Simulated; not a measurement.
# fcc Ag(111) / fcc Au(111) interface: specific resistance, part 2 of 2

Wanted: 2AR for the fcc Ag(111) / fcc Au(111) interface, at several levels. Experiment: current-perpendicular-to-plane resistances of sputtered multilayers at 4.2 K give 2AR = 0.1 ± 0.01 fΩ m² (J. Bass, CPP magnetoresistance of magnetic multilayers: a critical review, arXiv:1511.07387 (2015), Table 10). Those interfaces are textured, rough and intermixed over some layers.

unnamed code; plane-wave DFT, PBE, PAW files; ballistic transport by layer matching (Landauer), zero bias (the session's first sound run).

So far, transmission per spin nearest the Fermi level: step 2 (transmission: PBE) 0.785.

### 4. Transmission: PBE, coarse mesh, least span asked of the mesh across the current 40 Å

The same cell on a mesh a third as fine shows what a quick run would give. To save time only the energies from -0.06 to 0.06 eV are solved. The mesh is 18×18 and the cutoff, the files' own for this level, 420 eV.

This step: plane-wave DFT, PBE, PAW files; ballistic transport by layer matching (Landauer), zero bias.

Input file input.yaml:

```yaml
crystal:
  lattice:
    - [2.8865689798, 0.0, 0.0]
    - [-1.4432844899, 2.4998420663, 0.0]
    - [0.0, 0.0, 42.4238473207]
  atoms:
    - { symbol: Ag, position: [0.0, 0.0, 0.0235716481] }
    - { symbol: Ag, position: [0.3333333333, 0.6666666667, 0.0792894922] }
    - { symbol: Ag, position: [0.6666666667, 0.3333333333, 0.1350073363] }
    - { symbol: Ag, position: [0.0, 0.0, 0.1907251804] }
    - { symbol: Ag, position: [0.3333333333, 0.6666666667, 0.2464430245] }
    - { symbol: Ag, position: [0.6666666667, 0.3333333333, 0.3021608686] }
    - { symbol: Ag, position: [0.0, 0.0, 0.3578787127] }
    - { symbol: Ag, position: [0.3333333333, 0.6666666667, 0.4135965567] }
    - { symbol: Ag, position: [0.6666666667, 0.3333333333, 0.4693144008] }
    - { symbol: Au, position: [0.0, 0.0, 0.5248699564] }
    - { symbol: Au, position: [0.3333333333, 0.6666666667, 0.5802632234] }
    - { symbol: Au, position: [0.6666666667, 0.3333333333, 0.6356564904] }
    - { symbol: Au, position: [0.0, 0.0, 0.6910497575] }
    - { symbol: Au, position: [0.3333333333, 0.6666666667, 0.7464430245] }
    - { symbol: Au, position: [0.6666666667, 0.3333333333, 0.8018362915] }
    - { symbol: Au, position: [0.0, 0.0, 0.8572295585] }
    - { symbol: Au, position: [0.3333333333, 0.6666666667, 0.9126228255] }
    - { symbol: Au, position: [0.6666666667, 0.3333333333, 0.9680160925] }
kpoints:
  mp_grid: { grid: [15, 15, 1] }
hamiltonian:
  xc: pbe
scf:
  occupations: { method: fermi_dirac, width: 0.1 }
output:
  transmission:
    leads: [[3, 4], [12, 13]]
    kmesh: [18, 18]
    e_range: [-0.06, 0.06]
    de: 0.04
  write_potential: true
  write_density: true
  volumetric_format: npy
```

Started as:

```
dft run input.yaml --threads 8 --pin off --max-ram 15360MiB --backend cpu --events-out ev --progress --plain --runs-dir out
```

Numbers of over 12 decimals in the logs are rounded to 6 here.

The program printed:

```text
[...]
Crystal: 18 atoms, lattice volume = 306.129 Å³
Basis set: ecut = 420 eV, 5961 PW (Γ)
Bands: 206, of which v1, the nominal top of the filled ones, is band 171 counted from 1 (170 counted from 0)
Symmetry: 12 space group operations
[...]
k-points: 27 of 225
[...]
SCF iter   1: F=—  HF=-186658.807517 eV  |F-HF|=—  |Δ(HF+E_count)|=         —  Δρ=3.42e-3  dr2=7.66e0  ethr=1.77e-3  ⟨swp⟩=4.7  Hψ=16661  notcnv=0  defer=404
[...]
SCF iter  10: F=-186658.760841 eV  HF=-186658.760841 eV  |F-HF|=7.61e-8  |Δ(HF+E_count)|=   7.86e-9  Δρ=2.25e-6  dr2=8.32e-8  ethr=2.92e-11  ⟨swp⟩=9.3  Hψ=20846  notcnv=0
SCF 1 converged in 10 iterations: F = -186658.760841 eV  dr2 = 8.32e-8
[...]
transmission: 120 of 1110 steps passed
transmission: 222 of 1110 steps passed
[...]
transmission: 1110 of 1110 steps passed
SCF converged after 10 iterations
Free energy (F): -186658.760841 eV
[...]
Internal energy: -186658.601031 eV  (E = F + TS)
E sigma→0 (E₀):  -186658.680936 eV
Entropy (-TS):   -0.159810 eV (-8.878 meV/atom)
Fermi energy:    19.125599 eV
[...]
--- Band table (eV; the first three rows and the last of 27) ---
  k-point 0: bands = [... 167 lower, 16.4036, 16.4036, 16.5348, 16.5374, 16.6658, 16.6658, 16.8951, 16.8951, ... 31 higher]
  k-point 1: bands = [... 167 lower, 16.3130, 16.3428, 16.4147, 16.5232, 16.6750, 16.7933, 16.9045, 17.0601, ... 31 higher]
  k-point 2: bands = [... 167 lower, 16.3237, 16.4394, 16.6972, 16.8072, 16.9283, 16.9984, 17.0861, 17.4409, ... 31 higher]
  k-point 26: bands = [... 167 lower, 21.7619, 22.0672, 22.0672, 22.0871, 22.3040, 22.3040, 22.3046, 22.4952, ... 31 higher]
--- Transmission ---
  basis      : 61 plane waves across, 30 finite elements along
  points     : 37, standing for a mesh of 18 x 18
[...]
channels       : 8.055556e-1 a spin
    conductance    : none, the energies end too early or step too widely for 300 K: set another output.transmission.e_range or a lower de, or, where they end at an eighth of basis.ecutwfc, a higher one
    slowest decay  : 0.0748 /Å at (0.0556, 0.0000)
[...]
channels       : 8.055556e-1 a spin
[...]
slowest decay  : 0.0988 /Å at (0.0556, 0.0000)
  junction   : crystal 0 to crystal 1, 10.94 to 29.79 Å
    transmission   : 7.829175e-1 a spin
[...]
```

Wall time 16 s (8 threads of Arm Neoverse V2, shared host); peak memory 2.8 GiB.

The run finished; it serves as a test, and its numbers are not taken as the result.

### 5. Resistance: PBE, coarse mesh

This step: plane-wave DFT, PBE, PAW files; ballistic transport by layer matching (Landauer), zero bias; specific resistance of one interface, 1/T less the mean of the leads' 1/N.

This step gave:

```
area resistance                                           : 0.03327 fΩ m²
T over the leads' mean channel count                      : 0.9720
twice the interface resistance (2AR, or 2AR* for magnets) : 0.06654 fΩ m²
```

Twice the interface resistance is 0.0665 fΩ m² here, against 0.0858 in the first run; 97.2 % of the two leads' mean channel count pass, 96.4 % before.

### 6. Transmission: LDA

The functional changes to LDA at the same atoms, which shifts d bands against the Fermi level. To save time only the energies from -0.06 to 0.06 eV are solved. The mesh is 50×50 and the cutoff, the files' own for this level, 420 eV.

This step: plane-wave DFT, LDA, PAW files; ballistic transport by layer matching (Landauer), zero bias.

Edit input.yaml of step 4 so:

```diff
@@ -27,3 +27,3 @@
 hamiltonian:
-  xc: pbe
+  xc: lda
 scf:
@@ -33,3 +33,3 @@
     leads: [[3, 4], [12, 13]]
-    kmesh: [18, 18]
+    kmesh: [50, 50]
     e_range: [-0.06, 0.06]
```

The program printed:

```text
[...]
Crystal: 18 atoms, lattice volume = 306.129 Å³
Basis set: ecut = 420 eV, 5961 PW (Γ)
Bands: 206, of which v1, the nominal top of the filled ones, is band 171 counted from 1 (170 counted from 0)
Symmetry: 12 space group operations
[...]
k-points: 27 of 225
[...]
SCF iter   1: F=—  HF=-182908.019384 eV  |F-HF|=—  |Δ(HF+E_count)|=         —  Δρ=1.17e-2  dr2=8.71e0  ethr=1.77e-3  ⟨swp⟩=4.7  Hψ=16679  notcnv=0  defer=394
[...]
SCF iter  11: F=-182907.861334 eV  HF=-182907.861334 eV  |F-HF|=1.61e-8  |Δ(HF+E_count)|=   4.37e-9  Δρ=1.10e-6  dr2=1.77e-8  ethr=2.92e-11  ⟨swp⟩=9.4  Hψ=20978  notcnv=0
SCF 1 converged in 11 iterations: F = -182907.861334 eV  dr2 = 1.77e-8
[...]
transmission: 708 of 7020 steps passed
transmission: 1404 of 7020 steps passed
[...]
transmission: 7020 of 7020 steps passed
SCF converged after 11 iterations
Free energy (F): -182907.861334 eV
[...]
Internal energy: -182907.700542 eV  (E = F + TS)
E sigma→0 (E₀):  -182907.780938 eV
Entropy (-TS):   -0.160792 eV (-8.933 meV/atom)
Fermi energy:    18.697379 eV
[...]
--- Band table (eV; the first three rows and the last of 27) ---
  k-point 0: bands = [... 167 lower, 16.0299, 16.0299, 16.0873, 16.0930, 16.2922, 16.2922, 16.5213, 16.5213, ... 31 higher]
  k-point 1: bands = [... 167 lower, 15.9173, 15.9572, 16.0413, 16.1284, 16.3016, 16.4046, 16.5307, 16.6855, ... 31 higher]
  k-point 2: bands = [... 167 lower, 15.9475, 16.0664, 16.3241, 16.4235, 16.5548, 16.5932, 16.7117, 17.0465, ... 31 higher]
  k-point 26: bands = [... 167 lower, 21.2779, 21.5826, 21.5826, 21.6034, 21.8485, 21.8485, 21.8487, 22.0468, ... 31 higher]
--- Transmission ---
  basis      : 61 plane waves across, 30 finite elements along
  points     : 234, standing for a mesh of 50 x 50
[...]
channels       : 8.124000e-1 a spin
[...]
slowest decay  : 0.0320 /Å at (0.0600, 0.0200)
[...]
channels       : 8.100000e-1 a spin
[...]
slowest decay  : 0.0205 /Å at (0.0800, 0.0000)
  junction   : crystal 0 to crystal 1, 10.94 to 29.79 Å
    transmission   : 7.846332e-1 a spin
[...]
```

Run time: 33 s. Hardware: 8 threads; peak memory 2.8 GiB; 3.8 min of CPU time.

Numbers from this step:

```yaml
free_energy: -182907.8613 eV
energy_at_zero_smearing: -182907.7809 eV
fermi_energy: 18.70 eV
step_of_the_lead_s_potential: 1 meV
```

Per spin. Table of transmission, zone mean by energy, zero at the Fermi level:

```
energy (eV)  transmission, zone mean
    -0.0600                    0.761
    -0.0200                    0.785
     0.0200                    0.787
     0.0600                    0.788
```

Over the solved energies the transmission per spin lies between 0.761 and 0.788, out of 0.813 channels of the lead on average (up to 0.817).

### 7. Resistance: LDA

This step: plane-wave DFT, LDA, PAW files; ballistic transport by layer matching (Landauer), zero bias; specific resistance of one interface, 1/T less the mean of the leads' 1/N.

This step gave:

* area resistance: 0.04333 fΩ m²
* T over the leads' mean channel count: 0.9637
* twice the interface resistance (2AR, or 2AR* for magnets): 0.08667 fΩ m²

Twice the interface resistance is 0.0867 fΩ m² here, against 0.0858 in the first run; 96.4 % of the two leads' mean channel count pass, 96.4 % before.

### 8. Transmission: r2SCAN, cutoff 500 eV

The same with r2SCAN, the dearer rung. To save time only the energies from -0.06 to 0.06 eV are solved. The mesh is 50×50 and the cutoff, the files' own for this level, 500 eV.

This step: plane-wave DFT, r2SCAN, PAW files; ballistic transport by layer matching (Landauer), zero bias.

Edit input.yaml of step 6 so:

```diff
@@ -27,3 +27,3 @@
 hamiltonian:
-  xc: lda
+  xc: r2scan
 scf:
```

Total energies of two functionals don't compare. The cutoff isn't typed and follows the default for these files.

The program printed:

```text
[...]
Crystal: 18 atoms, lattice volume = 306.129 Å³
Basis set: ecut = 500 eV, 7691 PW (Γ), exchange–correlation on 96×96×1280 points (64 copies of the dense FFT grid, shifted against one another)
Bands: 206, of which v1, the nominal top of the filled ones, is band 171 counted from 1 (170 counted from 0)
Symmetry: 12 space group operations
[...]
k-points: 27 of 225
[...]
SCF iter   1: F=—  HF=-186907.273865 eV  |F-HF|=—  |Δ(HF+E_count)|=         —  Δρ=1.27e-2  dr2=2.09e0  dr2_τ=3.40e-2  ethr=1.77e-3  ⟨swp⟩=4.9  Hψ=16830  notcnv=0  defer=425
[...]
SCF iter  12: F=-186907.172397 eV  HF=-186907.172397 eV  |F-HF|=6.26e-9  |Δ(HF+E_count)|=   5.18e-9  Δρ=8.08e-7  dr2=1.02e-8  dr2_τ=1.63e-10  ethr=2.92e-11  ⟨swp⟩=9.6  Hψ=21462  notcnv=0
SCF 1 converged in 12 iterations: F = -186907.172397 eV  dr2 = 1.02e-8
[...]
transmission: 808 of 7956 steps passed
transmission: 1592 of 7956 steps passed
[...]
transmission: 7956 of 7956 steps passed
SCF converged after 12 iterations
Free energy (F): -186907.172397 eV
[...]
Internal energy: -186907.015060 eV  (E = F + TS)
E sigma→0 (E₀):  -186907.093728 eV
Entropy (-TS):   -0.157336 eV (-8.741 meV/atom)
Fermi energy:    19.057292 eV
[...]
--- Band table (eV; the first three rows and the last of 27) ---
  k-point 0: bands = [... 167 lower, 16.0741, 16.0741, 16.3477, 16.3477, 16.4408, 16.4576, 16.5879, 16.5879, ... 31 higher]
  k-point 1: bands = [... 167 lower, 16.0322, 16.0851, 16.0896, 16.2635, 16.3570, 16.5263, 16.5973, 16.7624, ... 31 higher]
  k-point 2: bands = [... 167 lower, 15.9982, 16.1096, 16.3792, 16.5205, 16.6216, 16.7802, 16.7889, 17.2101, ... 31 higher]
  k-point 26: bands = [... 167 lower, 21.8231, 22.1363, 22.1363, 22.1570, 22.3654, 22.3654, 22.3661, 22.5678, ... 31 higher]
--- Transmission ---
  basis      : 73 plane waves across, 34 finite elements along
  points     : 234, standing for a mesh of 50 x 50
[...]
channels       : 8.172000e-1 a spin
[...]
slowest decay  : 0.0491 /Å at (0.0600, 0.0000)
[...]
channels       : 8.124000e-1 a spin
[...]
slowest decay  : 0.0327 /Å at (0.0600, 0.0200)
  junction   : crystal 0 to crystal 1, 10.94 to 29.79 Å
    transmission   : 7.814765e-1 a spin
[...]
```

The job ended after 51 s (8 threads; peak memory 4.2 GiB; 6.4 min of CPU time).

This step gave:

```yaml
free_energy: -186907.1724 eV
energy_at_zero_smearing: -186907.0937 eV
fermi_energy: 19.06 eV
step_of_the_lead_s_potential: 1.1 meV
step_of_the_upper_lead_s_potential: 0.8 meV
```

Per spin. Table of transmission, zone mean by energy, zero at the Fermi level:

```
energy (eV)  transmission, zone mean
    -0.0600                    0.780
    -0.0200                    0.781
     0.0200                    0.783
     0.0600                    0.784
```

Over the solved energies the transmission per spin lies between 0.780 and 0.784, out of 0.815 channels of the lead on average (up to 0.817).

### 9. Resistance: r2SCAN

This step: plane-wave DFT, r2SCAN, PAW files; ballistic transport by layer matching (Landauer), zero bias; specific resistance of one interface, 1/T less the mean of the leads' 1/N.

Numbers from this step:

| Item | Value |
| --- | --- |
| area resistance | 0.04605 fΩ m² |
| T over the leads' mean channel count | 0.9613 |
| twice the interface resistance (2AR, or 2AR* for magnets) | 0.09209 fΩ m² |

Twice the interface resistance is 0.0921 fΩ m² here, against 0.0858 in the first run; 96.1 % of the two leads' mean channel count pass, 96.4 % before.

### 10. Transmission: PBE with spin-orbit coupling, k-mesh 13×13×1, least span asked of the mesh across the current 70 Å

Heavy elements are present, so the run is repeated with two-component spinors; it costs several times more and takes a coarser mesh. To save time only the energies from -0.04 to 0.04 eV are solved. The mesh is 30×30 and the cutoff, the files' own for this level, 420 eV.

This step: plane-wave DFT, PBE, fully relativistic PAW files, spin-orbit coupling; ballistic transport by layer matching (Landauer), zero bias.

Edit input.yaml of step 8 so:

```diff
@@ -25,5 +25,6 @@
 kpoints:
-  mp_grid: { grid: [15, 15, 1] }
+  mp_grid: { grid: [13, 13, 1] }
 hamiltonian:
-  xc: r2scan
+  xc: pbe
+  pseudopotentials: { kind: paw_fr }
 scf:
@@ -33,7 +34,7 @@
     leads: [[3, 4], [12, 13]]
-    kmesh: [50, 50]
-    e_range: [-0.06, 0.06]
+    kmesh: [30, 30]
+    e_range: [-0.04, 0.04]
     de: 0.04
-  write_potential: true
-  write_density: true
-  volumetric_format: npy
+magnetization:
+  noncollinear: true
+  spin_orbit: true
```

The program printed:

```text
[...]
non-collinear run that drives no moment, with spin-orbit: no starting moment large enough to seed its density (crystal.atoms[].spin), no starting occupations that ask for one, no magnetisation constraint and no magnetic field, so the semilocal B_xc is pinned to zero
Crystal: 18 atoms, lattice volume = 306.129 Å³
Basis set: ecut = 420 eV, 5961 PW (Γ)
Bands: 412, of which v1, the nominal top of the filled ones, is band 342 counted from 1 (341 counted from 0)
Symmetry: 12 space group operations + 12 with time reversal
[...]
k-points: 21 of 169
Projection manifold: j_resolved (fully-relativistic pseudo-atomic orbitals)
[...]
SCF iter   1: F=—  HF=-187035.477166 eV  |F-HF|=—  |Δ(HF+E_count)|=         —  Δρ=1.34e-1  dr2=8.22e2  dr2_m=0.00e0 (ungated)  ethr=3.10e-3  |M|=0.00e0 ∫|m|=0.00e0 μB  |m|>n=0.0e0 m-floor=0.0e0 τ_xc=0.0e0  β_m=0.30  ⟨swp⟩=7.0  Hψ=19045  notcnv=0  defer=784
[...]
spin=Noncollinear: Kerker preconditioning applied to the charge; magnetization (m_x, m_y, m_z) channels mix plain (no charge-response kernel on spin).
SCF iter   2: F=—  HF=-187023.238791 eV  |F-HF|=—  |Δ(HF+E_count)|=    1.22e1  Δρ=6.32e-2  dr2=2.84e2  dr2_m=0.00e0 (ungated)  ethr=3.10e-3  |M|=0.00e0 ∫|m|=0.00e0 μB  |m|>n=0.0e0 m-floor=0.0e0 τ_xc=0.0e0  β_m=0.41  ⟨swp⟩=2.4  Hψ=7866  notcnv=0  defer=974
[...]
SCF iter  15: F=-187017.319655 eV  HF=-187017.319656 eV  |F-HF|=8.15e-8  |Δ(HF+E_count)|=   1.51e-8  Δρ=1.39e-6  dr2=8.57e-8  dr2_m=0.00e0 (ungated)  ethr=2.92e-11  |M|=0.00e0 ∫|m|=0.00e0 μB  |m|>n=0.0e0 m-floor=0.0e0 τ_xc=0.0e0  ⟨swp⟩=10.2  Hψ=16579  notcnv=0
SCF 1 converged in 15 iterations: F = -187017.319655 eV  dr2 = 8.57e-8
[...]
transmission: 288 of 2730 steps passed
transmission: 576 of 2730 steps passed
[...]
transmission: 2730 of 2730 steps passed
SCF converged after 15 iterations
Magnetization: |M| = 0.0000 μB,  M = (+0.0000, +0.0000, +0.0000) μB
Absolute magnetization: 0.0000 μB (∫|m|)
  site 0: m = (+0.0000, +0.0000, +0.0000) μB, |m| = 0.0000 μB  (R = 1.19 Å)
  site 1: m = (+0.0000, +0.0000, +0.0000) μB, |m| = 0.0000 μB  (R = 1.19 Å)
  site 2: m = (+0.0000, +0.0000, +0.0000) μB, |m| = 0.0000 μB  (R = 1.19 Å)
  site 3: m = (+0.0000, +0.0000, +0.0000) μB, |m| = 0.0000 μB  (R = 1.19 Å)
  site 4: m = (+0.0000, +0.0000, +0.0000) μB, |m| = 0.0000 μB  (R = 1.19 Å)
  site 5: m = (+0.0000, +0.0000, +0.0000) μB, |m| = 0.0000 μB  (R = 1.19 Å)
  site 6: m = (+0.0000, +0.0000, +0.0000) μB, |m| = 0.0000 μB  (R = 1.19 Å)
  site 7: m = (+0.0000, +0.0000, +0.0000) μB, |m| = 0.0000 μB  (R = 1.19 Å)
  site 8: m = (+0.0000, +0.0000, +0.0000) μB, |m| = 0.0000 μB  (R = 1.19 Å)
  site 9: m = (+0.0000, +0.0000, +0.0000) μB, |m| = 0.0000 μB  (R = 1.19 Å)
  site 10: m = (+0.0000, +0.0000, +0.0000) μB, |m| = 0.0000 μB  (R = 1.19 Å)
  site 11: m = (+0.0000, +0.0000, +0.0000) μB, |m| = 0.0000 μB  (R = 1.19 Å)
  site 12: m = (+0.0000, +0.0000, +0.0000) μB, |m| = 0.0000 μB  (R = 1.19 Å)
  site 13: m = (+0.0000, +0.0000, +0.0000) μB, |m| = 0.0000 μB  (R = 1.19 Å)
  site 14: m = (+0.0000, +0.0000, +0.0000) μB, |m| = 0.0000 μB  (R = 1.19 Å)
  site 15: m = (+0.0000, +0.0000, +0.0000) μB, |m| = 0.0000 μB  (R = 1.19 Å)
  site 16: m = (+0.0000, +0.0000, +0.0000) μB, |m| = 0.0000 μB  (R = 1.19 Å)
  site 17: m = (+0.0000, +0.0000, +0.0000) μB, |m| = 0.0000 μB  (R = 1.19 Å)
Free energy (F): -187017.319655 eV
[...]
Internal energy: -187017.164054 eV  (E = F + TS)
E sigma→0 (E₀):  -187017.241855 eV
Entropy (-TS):   -0.155601 eV (-8.645 meV/atom)
Fermi energy:    19.168623 eV
[...]
--- Band table (eV; the first three rows and the last of 21) ---
  k-point 0: bands = [... 338 lower, 16.6022, 16.6022, 16.6599, 16.6599, 16.8247, 16.8247, 16.8452, 16.8452, ... 66 higher]
  k-point 1: bands = [... 338 lower, 16.5653, 16.5653, 16.6891, 16.6891, 16.9059, 16.9059, 16.9984, 16.9984, ... 66 higher]
  k-point 2: bands = [... 338 lower, 16.8513, 16.8513, 16.9375, 16.9375, 17.1154, 17.1154, 17.1426, 17.1426, ... 66 higher]
  k-point 20: bands = [... 338 lower, 22.0580, 22.0580, 22.0928, 22.0928, 22.1511, 22.1511, 22.2025, 22.2025, ... 66 higher]
--- Transmission ---
  basis      : 61 plane waves across, 30 finite elements along
  points     : 91, standing for a mesh of 30 x 30
[...]
channels       : 1.566667e0 of both spins
[...]
slowest decay  : 0.0267 /Å at (0.4333, 0.1000)
[...]
channels       : 1.593333e0 of both spins
[...]
slowest decay  : 0.1003 /Å at (0.0667, 0.0000)
  junction   : crystal 0 to crystal 1, 10.94 to 29.79 Å
    transmission   : 1.495470e0 of both spins
[...]
```

Wall time 3.6 min (8 threads); peak memory 10 GiB; 27 min of CPU time.

This step gave:

```yaml
free_energy: -187017.3197 eV
energy_at_zero_smearing: -187017.2419 eV
fermi_energy: 19.17 eV
step_of_the_lead_s_potential: 1.2 meV
step_of_the_upper_lead_s_potential: 0.9 meV
```

Both spins together. Transmission, zone mean against energy, zero at the Fermi level:

```
energy (eV)  transmission, zone mean
    -0.0400                     1.51
     0.0000                     1.50
     0.0400                     1.50
```

Over the solved energies the transmission, both spins together, lies between 1.50 and 1.51, out of 1.58 channels of the lead on average (up to 1.61).

### 11. Resistance: PBE with spin-orbit coupling

This step: plane-wave DFT, PBE, fully relativistic PAW files, spin-orbit coupling; ballistic transport by layer matching (Landauer), zero bias; specific resistance of one interface, 1/T less the mean of the leads' 1/N.

Numbers from this step:

| Item | Value |
| --- | --- |
| area resistance | 0.06371 fΩ m² |
| T over the leads' mean channel count | 0.9487 |
| twice the interface resistance (2AR, or 2AR* for magnets) | 0.1274 fΩ m² |

Twice the interface resistance is 0.127 fΩ m² here, against 0.0858 in the first run; 94.9 % of the two leads' mean channel count pass, 96.4 % before.

### 12. Results

```yaml
2ar_pbe: 0.0858 fΩ m²
2ar_lda: 0.0867 fΩ m²
2ar_r2scan: 0.0921 fΩ m²
2ar_pbe_with_spin_orbit_coupling: 0.127 fΩ m²
twice_the_interface_resistance_2ar_or_2ar_star_for_magnets_measured: 0.1 fΩ m² at 4.2 K (measured, sputtered multilayers; J. Bass, CPP magnetoresistance of magnetic multilayers: a critical review, arXiv:1511.07387 (2015), Table 10)
```

What this shows: One interface gives 2AR = 0.0858 fΩ m² (PBE). The functionals span 0.0858 to 0.0921 fΩ m². A mesh a third as fine gives 0.0665 against 0.0858 fΩ m². Spin-orbit coupling changes it from 0.086 to 0.13 fΩ m², on a coarser mesh. Against the measured 0.1 fΩ m², PBE gives 0.0858, a ratio of 0.86: good agreement. Earlier muffin-tin calculations for the perfect interface gave 0.09 fΩ m² (same review, Table 14). The formula assumes diffuse scattering between interfaces; layers sit on ideal sites at each metal's own atomic volume.

[Logs are printed without paths, hosts, clocks, repeated set-up lines and the standing remarks that a program may print on its own settings, such as how far it seeks lower states.]

[Hosts, paths, dates, database ids (printed as entryN), source tags and the programs' standing remarks are cut or masked in the printed files.]
